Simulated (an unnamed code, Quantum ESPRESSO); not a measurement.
# Lattice dynamics of BeSe (F-43m) in two programs, part 4 of 4

Wanted: phonon bands, density of states and zone-centre response of BeSe (F-43m).

Quantum ESPRESSO 7.5; DFT LDA, scalar-relativistic, plane waves, GBRV ultrasoft pseudopotentials.

So far. Step 9 (Modes with the sum rule): The rule moves no optical mode by more than 0.2 cm⁻¹. Step 12 (Modes along a direction of q (1 0 0)): The field moves one mode, from 523 to 583 cm⁻¹; the others stay.

The database entry behind the starting cell differs from later determinations by our own check (about 1.3 % short), so it need not match the best structure at ambient conditions.

## 14. Cross-check with the unnamed code

The same cell goes through another code, with its own cutoff. It uses its own PAW datasets, so the potentials differ. Its k mesh is centred on Γ.

This step: DFT LDA, scalar-relativistic, plane waves, PAW (unnamed code).

Contents of input.yaml:

```yaml
crystal:
  lattice:
    - [-2.5422903046, 0.0, 2.5422903046]
    - [0.0, 2.5422903046, 2.5422903046]
    - [-2.5422903046, 2.5422903046, 0.0]
  atoms:
    - { symbol: Be, position: [0.0, 0.0, 0.0] }
    - { symbol: Se, position: [0.25, 0.25, 0.25] }
kpoints:
  mp_grid: { grid: [8, 8, 8] }
hamiltonian:
  xc: lda
scf:
  occupations: { method: fixed }
output:
  eigenvalues: true
phonons:
  method: dfpt
  dielectric: true
  rigid_motions: translations
  qmesh: [4, 4, 4]
  temperatures: { t_max: 1000, t_step: 50 }
  qpath:
    path:
      - [[0.0, 0.0, 0.0], [0.0, 0.5, 0.5], [0.0, 0.625, 0.375]]
      - [[-0.375, 0.375, 0.0], [0.0, 0.0, 0.0], [0.0, 0.5, 0.0], [-0.25, 0.5, 0.25], [0.0, 0.5, 0.5]]
    npoints: 12
```

Launch:

```console
$ dft run input.yaml --threads 2 --pin off --max-ram 4096MiB --backend cpu --events-out ev --progress --plain --runs-dir out
```

Numbers of over 12 decimals in the logs are rounded to 6 here.

Log:

```text
Warning: phonons: the dynamical matrix that this run interpolates holds no multipole term above the dipole-dipole one, and a site of this crystal is no centre of inversion, so its interpolated transverse optical and acoustic branches and sound speeds can stay off near Gamma, and the density of states and the thermodynamics with them. What a run solves at a wave vector of phonons.qpoints, Gamma apart, where the deck admits one, is free of this, and under fd what a larger phonons.supercell samples
Engine: dft, aarch64-unknown-linux-gnu
Pseudopotentials: kind: paw
Pseudopotential: Be, paw, valence charge 2, recommended cutoff 420 eV (normal), Be.paw
Pseudopotential: Se, paw, valence charge 16, recommended cutoff 420 eV (normal), Se.paw
Functional definition: SPW92
  exchange = slater_x
  correlation = pw_c
Crystal: 2 atoms, lattice volume = 32.863 Å³
Basis set: ecut = 420 eV, 645 PW (Γ), exchange–correlation on 50×50×50 points (8 copies of the dense FFT grid, shifted against one another)
Bands: 13, of which v1, the nominal top of the filled ones, is band 9 counted from 1 (8 counted from 0)
Symmetry: 24 space group operations
k-points: 95 of 512 (irreducible under 4 space group operations, time reversal used)
Non-local potential: Be, projectors of the file, l = 0: 2, l = 1: 2, l = 2: 1
Non-local potential: Se, projectors of the file, l = 0: 2, l = 1: 2, l = 2: 3, l = 3: 1
PAW form: soft (Blöchl's): semilocal exchange-correlation on the pseudo side does not see the compensation charge
PAW frozen core: Be, regenerated for the run's functional, and the local potential with it (the file was generated under x = pbe(κ = 0.804, μ = 0.219515), c = pbe(β = 0.066725))
PAW frozen core: Se, regenerated for the run's functional, and the local potential with it (the file was generated under x = pbe(κ = 0.804, μ = 0.219515), c = pbe(β = 0.066725))
PAW one-centre angular grid: Be, 110 points (default); XC on 64 Gauss nodes
PAW one-centre angular grid: Se, 590 points (default); XC on 64 Gauss nodes
Initial density: superposition of atomic densities (neutral atoms: chi_scale 0, normalization atom), corrected by the library's trained network
Initial wavefunctions: pseudopotential atomic-orbital guess
Functional: x = slater, c = lda
SCF iter   1: F=—  HF=-5473.137134 eV  |F-HF|=—  |Δ(HF+E_count)|=         —  Δρ=4.58e-3  dr2=3.69e-3  ethr=1.77e-3  ⟨swp⟩=4.8  Hψ=6513  notcnv=0  defer=159
preconditioner: auto → none  [insulator: Δε(μ)=2.427 eV  Ē_g=12.299 eV  n_scr=8 (ndim 8)  ℏωp=18.3 eV  f_vac=0.010  ε∞_Penn≈3.2]
SCF iter   2: F=—  HF=-5473.136127 eV  |F-HF|=—  |Δ(HF+E_count)|=   1.01e-3  Δρ=1.77e-3  dr2=4.45e-4  ethr=2.05e-5  ⟨swp⟩=2.1  Hψ=2242  notcnv=0  defer=180
SCF iter   3: F=—  HF=-5473.136070 eV  |F-HF|=—  |Δ(HF+E_count)|=   5.72e-5  Δρ=6.83e-4  dr2=7.60e-5  ethr=2.47e-6  ⟨swp⟩=2.0  Hψ=2290  notcnv=0  defer=180
SCF iter   4: F=—  HF=-5473.136049 eV  |F-HF|=—  |Δ(HF+E_count)|=   2.15e-5  Δρ=1.33e-4  dr2=2.59e-6  ethr=4.22e-7  ⟨swp⟩=3.0  Hψ=2116  notcnv=0  defer=67
SCF iter   5: F=—  HF=-5473.136048 eV  |F-HF|=—  |Δ(HF+E_count)|=   1.05e-7  Δρ=7.31e-6  dr2=1.60e-8  ethr=1.44e-8  ⟨swp⟩=1.0  Hψ=1235  notcnv=0
SCF iter   6: F=—  HF=-5473.136048 eV  |F-HF|=—  |Δ(HF+E_count)|=   8.22e-8  Δρ=1.35e-6  dr2=4.41e-10  ethr=8.88e-11  ⟨swp⟩=2.0  Hψ=2090  notcnv=0
SCF iter   7: F=-5473.136048 eV  HF=-5473.136048 eV  |F-HF|=0.00e0  |Δ(HF+E_count)|=  1.92e-10  Δρ=8.64e-8  dr2=2.22e-12  ethr=1.00e-12  ⟨swp⟩=5.7  Hψ=5152  notcnv=0
SCF 1 converged in 7 iterations: F = -5473.136048 eV  dr2 = 2.22e-12
  greatest PAW one-centre occupation: 1.000 electrons in one spin orbital (limit 2), on the Se atom at site 1 (counted from 0), in its partial waves of l = 2
DFPT response loops at Γ: preconditioner auto → none (the input reference at scf.mixing.eps_inf says where Resta's filter doesn't serve); β = 0.50; Broyden in place of MSR1
── the response to a field inside a basis, on 8×8×8 k-points: an SCF that follows is theirs, and a resumed run solves both again ──
Bands: 10, of which v1, the nominal top of the filled ones, is band 9 counted from 1 (8 counted from 0)
k-points: 60 of 512 (irreducible under 6 space group operations, time reversal used)
Initial density: handed on by an earlier stage of this run
Initial wavefunctions: pseudopotential atomic-orbital guess (no wavefunctions were taken with the density)
Eigensolver: Dense (60 Hₖ)
SCF iter   1: F=—  HF=-5473.135742 eV  |F-HF|=—  |Δ(HF+E_count)|=         —  Δρ=1.20e-4  dr2=8.50e-7  ethr=1.00e-1
preconditioner: auto → none  [insulator: Δε(μ)=2.656 eV  Ē_g=9.950 eV  n_scr=8 (ndim 8)  ℏωp=18.3 eV  f_vac=0.005  ε∞_Penn≈4.4]
SCF iter   2: F=—  HF=-5473.135742 eV  |F-HF|=—  |Δ(HF+E_count)|=   5.00e-7  Δρ=6.55e-5  dr2=3.35e-7  ethr=4.72e-9
SCF iter   3: F=-5473.135742 eV  HF=-5473.135742 eV  |F-HF|=7.89e-9  |Δ(HF+E_count)|=   2.20e-7  Δρ=2.15e-5  dr2=4.68e-8  ethr=1.86e-9
SCF 1 converged in 3 iterations: F = -5473.135742 eV  dr2 = 4.68e-8
DFPT response loops at Γ: mixed as the last ones told, above
WARN: field response: ε∞ stands inside a basis, on 8×8×8 points; the force constants stand on the 8×8×8 k-mesh, whose period is 13.85 times the interband length at k = (0.0000, 0.0000, 0.0000), direct gap 4.420 eV, under 14: take them and everything formed from them as unconverged, and compare with a denser kpoints.mp_grid
NSCF: frozen V_eff on 29 k-points
NSCF: frozen V_eff on 576 k-points
DFPT response loops at q = (0, 0, 0.25) (fractional): mixed as the last ones told, above
NSCF: frozen V_eff on 300 k-points
DFPT response loops at q = (0, 0, -0.5) (fractional): preconditioner auto → Resta (q_TF=auto, 2.468 Å⁻¹)  ε∞=5.0 (no band partly filled); β = 1.00, the filter's whole step (`scf.mixing.beta` (0.50) is not read by the response loops at its default; to damp them type it under 1.00, their step now; it binds the ground state too); Broyden in place of MSR1
NSCF: frozen V_eff on 328 k-points
DFPT response loops at q = (0, 0.25, 0.25) (fractional): preconditioner auto → none (the input reference at scf.mixing.eps_inf says where Resta's filter doesn't serve); β = 0.50; Broyden in place of MSR1
NSCF: frozen V_eff on 1024 k-points
DFPT response loops at q = (0, 0.25, -0.5) (fractional): preconditioner auto → Resta (q_TF=auto, 2.468 Å⁻¹)  ε∞=5.0 (no band partly filled); β = 1.00, the filter's whole step (`scf.mixing.beta` (0.50) is not read by the response loops at its default; to damp them type it under 1.00, their step now; it binds the ground state too); Broyden in place of MSR1
NSCF: frozen V_eff on 576 k-points
DFPT response loops at q = (0, 0.25, -0.25) (fractional): preconditioner auto → none (the input reference at scf.mixing.eps_inf says where Resta's filter doesn't serve); β = 0.50; Broyden in place of MSR1
NSCF: frozen V_eff on 190 k-points
DFPT response loops at q = (0, -0.5, -0.5) (fractional): preconditioner auto → Resta (q_TF=auto, 2.468 Å⁻¹)  ε∞=5.0 (no band partly filled); β = 1.00, the filter's whole step (`scf.mixing.beta` (0.50) is not read by the response loops at its default; to damp them type it under 1.00, their step now; it binds the ground state too); Broyden in place of MSR1
NSCF: frozen V_eff on 328 k-points
DFPT response loops at q = (0.25, -0.5, -0.25) (fractional): preconditioner auto → none (the input reference at scf.mixing.eps_inf says where Resta's filter doesn't serve); β = 0.50; Broyden in place of MSR1
SCF converged after 7 iterations
Free energy (F): -5473.136048 eV
Harris-Foulkes:  -5473.136048 eV  (|F-HF|=0.00e0)
Internal energy: -5473.136048 eV  (E = F + TS)
E sigma→0 (E₀):  -5473.136048 eV
Fermi energy:    7.192391 eV
--- Per-component energies (eV) ---
  E_band       = -382.905869
  E_kinetic    = 141.010665
  E_local      = -2498.727523  (includes V_loc(G=0)·N_el)
  E_nonlocal   = -585.183332
  E_hartree    = 1233.588030
  E_xc         = -123.914002
  E_vxc        = -120.298434  (∫ρ·V_xc dr)
  E_paw        = -1881.505648  (= ΣΔE_a)
  E_vpaw       = 213.117197  (= ΣTr[D̂ρ^β])
  E_aug_tail   = -0.000581  (compensation charges beyond the density's cutoff)
  E_ewald      = -1760.651307
  E_core_change = 2.247649  (= ΣΔE_core)
  E_smearing   = -0.000000  (= −TS)
  E_closure    = -0.000000  (closes the sum)
  Σ components = -5473.136048   (vs F -5473.136048, Δ=0.00e0)
--- Band table (eV; the first three rows and the last of 95) ---
  k-point 0: bands = [... 5 lower, -6.8752, 7.1924, 7.1924, 7.1924, 11.6129, 12.1444, 12.1444, 12.1444]
  k-point 1: bands = [... 5 lower, -6.7148, 5.8221, 6.9680, 6.9680, 11.7465, 12.5095, 12.5095, 13.4168]
  k-point 2: bands = [... 5 lower, -6.2771, 3.6510, 6.5316, 6.5316, 11.6822, 13.0702, 13.0702, 15.6290]
  k-point 94: bands = [... 5 lower, -4.9739, 1.9506, 4.4018, 4.4018, 9.5983, 11.3395, 19.0531, 19.0531]
--- Phonons (Γ-DFPT): 2 representative perturbations + reference, on 95 of 512 k-points (Σ response iterations 6) ---
  k mesh reduced under 4 symmetry operations, with k and −k counted as one. Each operation leaves every solved perturbation unchanged. A smaller set is not considered because the run solves the response to a homogeneous field
  ASR residual: 3.600e-6 → 0.000e0 eV/Å²; symmetrization residual: 5.948e-7 eV/Å²
  ASR residual per site (eV/Å²): 3.60e-6 3.16e-7
  Γ frequencies (cm⁻¹): 0.00 0.00 0.00 520.70 520.70 520.70
  ε∞ (high-frequency dielectric tensor):
        6.113160     0.000000     0.000000
        0.000000     6.113160     0.000000
        0.000000     0.000000     6.113160
  ε⁰ (static dielectric tensor: ions relaxed, cell fixed):
        7.622076    -0.000000    -0.000000
       -0.000000     7.622076    -0.000000
       -0.000000    -0.000000     7.622076
  ε⁰ − ε∞ (ionic part):
        1.508915    -0.000000    -0.000000
       -0.000000     1.508915    -0.000000
       -0.000000    -0.000000     1.508915
  softest optical mode at Γ: 520.70 cm⁻¹; the repairs (sum rule, projections) moved no ω² at Γ by more than (0.47 cm⁻¹)²
  Born effective charges Z* (e; rows j = field, columns β = displacement):
    site 0:
         1.48666    0.00000   -0.00000
        -0.00000    1.48666    0.00000
        -0.00000   -0.00000    1.48666
    site 1:
        -1.48666   -0.00000    0.00000
         0.00000   -1.48666   -0.00000
         0.00000    0.00000   -1.48666
  Z* charge neutrality: 8.072e-5 e pre-enforcement
  solved inside a basis spanned on kpoints, on 8×8×8 k-points, its susceptibility summed on 12×12×12: ε∞ is read to err by 1.6e-2, Z* by 1.7e-2 e (field_mesh: kpoints solves on kpoints); Z* is corrected for what the basis lacks
  optical modes at Γ without the LO–TO term, one row a degenerate level:
      ω (cm⁻¹)  modes    IR ((D/Å)²/amu)
        520.70      3            18.9108
  optical modes at Γ + LO–TO along q̂ = [1.0000, 0.0000, 0.0000]:
      ω (cm⁻¹)  modes    IR ((D/Å)²/amu)
        520.70      2            12.6072
        581.42      1             6.3036
  optical modes at Γ + LO–TO along q̂ = [0.0000, 1.0000, 0.0000]:
      ω (cm⁻¹)  modes    IR ((D/Å)²/amu)
        520.70      2            12.6072
        581.42      1             6.3036
  optical modes at Γ + LO–TO along q̂ = [0.0000, 0.0000, 1.0000]:
      ω (cm⁻¹)  modes    IR ((D/Å)²/amu)
        520.70      2            12.6072
        581.42      1             6.3036
--- Phonons (arbitrary-q DFPT): 8 irreducible q on the 4×4×4 mesh ---
  q = [0.0000, 0.0000, 0.0000] (star 1, of the zone-centre solve; hermiticity 1.47e-7, symmetrization 3.01e-13): -0.00 -0.00 -0.00 520.70 520.70 520.70
  q = [0.0000, 0.0000, 0.2500] (star 8, 2 solved perturbations on 288 of 512 k-point pairs; hermiticity 3.35e-8, symmetrization 1.35e-12): 77.50 77.50 159.63 510.90 510.90 579.38
  q = [0.0000, 0.0000, -0.5000] (star 4, 2 solved perturbations on 150 of 512 k-point pairs; hermiticity 1.03e-8, symmetrization 1.63e-12): 99.20 99.20 221.58 508.79 508.79 578.59
  q = [0.0000, 0.2500, 0.2500] (star 6, 4 solved perturbations in 528 linear systems a pass and spin channel, the states on 164 of 512 k-point pairs; hermiticity 4.57e-8, symmetrization 1.38e-13): 107.47 107.47 161.57 493.04 493.04 598.02
  q = [0.0000, 0.2500, -0.5000] (star 24, 4 solved perturbations in 1600 linear systems a pass and spin channel, the states on 512 of 512 k-point pairs; hermiticity 3.43e-8, symmetrization 6.42e-13): 125.56 159.55 204.41 489.22 496.58 571.86
  q = [0.0000, 0.2500, -0.2500] (star 12, 4 solved perturbations in 904 linear systems a pass and spin channel, the states on 288 of 512 k-point pairs; hermiticity 4.61e-8, symmetrization 8.43e-13): 111.89 157.59 189.53 500.31 508.51 550.64
  q = [0.0000, -0.5000, -0.5000] (star 3, 4 solved perturbations in 308 linear systems a pass and spin channel, the states on 95 of 512 k-point pairs; hermiticity 2.88e-8, symmetrization 1.85e-13): 139.05 139.05 223.04 477.65 477.65 620.91
  q = [0.2500, -0.5000, -0.2500] (star 6, 4 solved perturbations in 502 linear systems a pass and spin channel, the states on 164 of 512 k-point pairs; hermiticity 3.17e-8, symmetrization 1.90e-12): 163.49 174.58 197.84 478.64 514.10 542.57
  sum rule: each row above includes the acoustic sum rule's correction from the zone centre's row sums; it moved no ω² by more than (0.33 cm⁻¹)²
  mesh force constants: q→R imaginary residual 1.40e-18; ASR residual 3.600e-6 → 0.000e0 eV/Å²; symmetrization residual 7.105e-15 eV/Å²
  interpolated dispersion: 75 rows × 6 modes
  density of states and harmonic sums: on the 24×24×24 q-mesh, interpolated from the force constants of a 4×4×4 supercell (with the dipole–dipole term)
  largest difference from the sums on the solved wave vectors: F 1.04e-2 eV, S 1.45e-5 and C_V 4.01e-6 eV/K
  zero-point energy: 0.124886 eV/cell   skipped modes (ω ≤ 0): 3   left out of the sums: 3.62e-5 of the cell's modes: C_V's classical limit lies that fraction below 3 k_B per atom; for a crystal, a wire or a layer, F and S can be off by more, and a phonons.interpolated_qmesh denser along its periods is the remedy for the sampling
```

It took 3.1 min on 2 threads of Arm Neoverse N1, shared host; peak memory 0.79 GiB.

Read from the output:

- gap on the k-mesh: 2.406 eV
- sum-rule residual before enforcement: 3.60e-6 eV/Å²
- miss of the charge sum rule: 8.07e-5 e
- estimated error of the dielectric tensor: 0.01570
- estimated error of the Born charges: 0.01663 e
- mean frequency: 335.8 cm⁻¹
- Debye temperature (second moment): 718 K
- logarithmic mean frequency: 272.3 cm⁻¹
- highest optical zone-centre mode (no LO-TO term): 520.7 cm⁻¹
- lowest optical zone-centre mode: 520.7 cm⁻¹
- mean high-frequency dielectric constant: 6.113
- largest Born charge in size (third of the trace): 1.487 e
- mean static dielectric constant: 7.622
- highest mode moved by the LO-TO term: 581.4 cm⁻¹

Transverse modes. Lines of the infrared spectrum (strongest = 100):

```
position (cm⁻¹)  label  IR intensity ((D/Å)²/amu), degenerate modes summed, relative
            521     T2                                                           100
```

The log warns that the force constants on this k mesh are to be taken as unconverged.

## 15. The two compared: QE GBRV and the unnamed code, PAW

Numbers from this step:

- root-mean-square difference: 1.65 cm⁻¹
- largest difference: 2.67 cm⁻¹
- root-mean-square difference on the path: 1.7 cm⁻¹
- largest difference on the path: 2.9 cm⁻¹

The 12 of 45 modes that differ most. Frequencies side by side:

```
q (reciprocal lattice)  mode  QE GBRV (cm⁻¹)  unnamed, PAW (cm⁻¹)
              0 0 -0.5     4           511.2               508.8
              0 0 -0.5     5           511.2               508.8
           0 0.25 0.25     4           495.5                 493
           0 0.25 0.25     5           495.5                 493
           0 0.25 -0.5     4           491.7               489.2
           0 0.25 -0.5     5           499.1               496.6
          0 0.25 -0.25     4           502.7               500.3
          0 0.25 -0.25     5             511               508.5
           0 -0.5 -0.5     4           480.3               477.6
           0 -0.5 -0.5     5           480.3               477.6
       0.25 -0.5 -0.25     4           481.3               478.6
       0.25 -0.5 -0.25     5           516.6               514.1
```

The two runs side by side. Further quantities:

```
                                                                               quantity  QE GBRV  unnamed, PAW
                                                                                mean ε∞    6.196        6.113
largest Born charge in size (e; the first before, the second after the charge sum rule)    1.494        1.487
```

The interpolated bands of the two lie on top of each other.

At the solved wavevectors the largest difference (acoustic modes at Γ apart) is 0.4 % of the highest mode.

## 16. Summary of results

```
space group after relaxation                                       : F-43m
volume per atom                                                    : 16.4 Å³
gap on the k-mesh                                                  : 2.39 eV
highest optical zone-centre mode (no LO-TO term)                   : 523.0 cm⁻¹
highest mode moved by the LO-TO term                               : 583.2 cm⁻¹
mean high-frequency dielectric constant                            : 6.20
largest Born charge in size (third of the trace)                   : 1.49 e
mean static dielectric constant                                    : 7.70
q mesh                                                             : 4×4×4
lowest mode on the q mesh (acoustic ones at the zone centre apart) : 77.0 cm⁻¹
zero-point energy per atom                                         : 62.6 meV
heat capacity at 300 K                                             : 19.5 J/(mol atoms K)
vibrational entropy at 300 K                                       : 21.4 J/(mol atoms K)
imaginary modes on the q mesh                                      : none
largest difference from the unnamed code, PAW                                : 2.67 cm⁻¹
```

BeSe (F-43m) is dynamically stable on the 4×4×4 mesh; its spectrum reaches 622 cm⁻¹. At the LDA level the optical modes of BeSe (F-43m) at the zone centre (no LO-TO term) lie at 523 cm⁻¹. Along the directions run, the highest mode that the macroscopic field moves lies at 583 cm⁻¹. Lattice motion raises the mean dielectric constant from 6.196 to 7.705. The Born charge of Be is 1.492 e against a formal charge of +2: moving the atom carries less polarisation than a rigid ion would, as is usual in tetrahedral, largely covalent crystals. The Lyddane-Sachs-Teller relation holds: (ωLO/ωTO)² is 1.24 and ε₀/ε∞ is 1.24. QE GBRV and the unnamed code, PAW differ by 1.6 cm⁻¹ in the root mean square and by 2.7 cm⁻¹ at most, 0.4 % of the highest mode compared (acoustic modes at Γ left out; ph.x's values are those before the sum rule); the two use different potentials, and the cell was not relaxed for the second set. These are harmonic frequencies at zero temperature: anharmonic shifts and linewidths and thermal expansion are left out. The LDA runs differ in the fit of the correlation energy, Perdew-Zunger in some and Perdew-Wang in others. The unnamed code's log warns that force constants on this k mesh are to be taken as unconverged, an error that the frequencies of both programs share.

[Host names and launcher messages were left out of these logs when they were recorded.]

[Logs are printed without paths, hosts, clocks, repeated set-up lines and the standing remarks that a program may print on its own settings, such as how far it seeks lower states.]

[Hosts, paths, dates, database ids (printed as entryN), source tags and the programs' standing remarks are cut or masked in the printed files.]
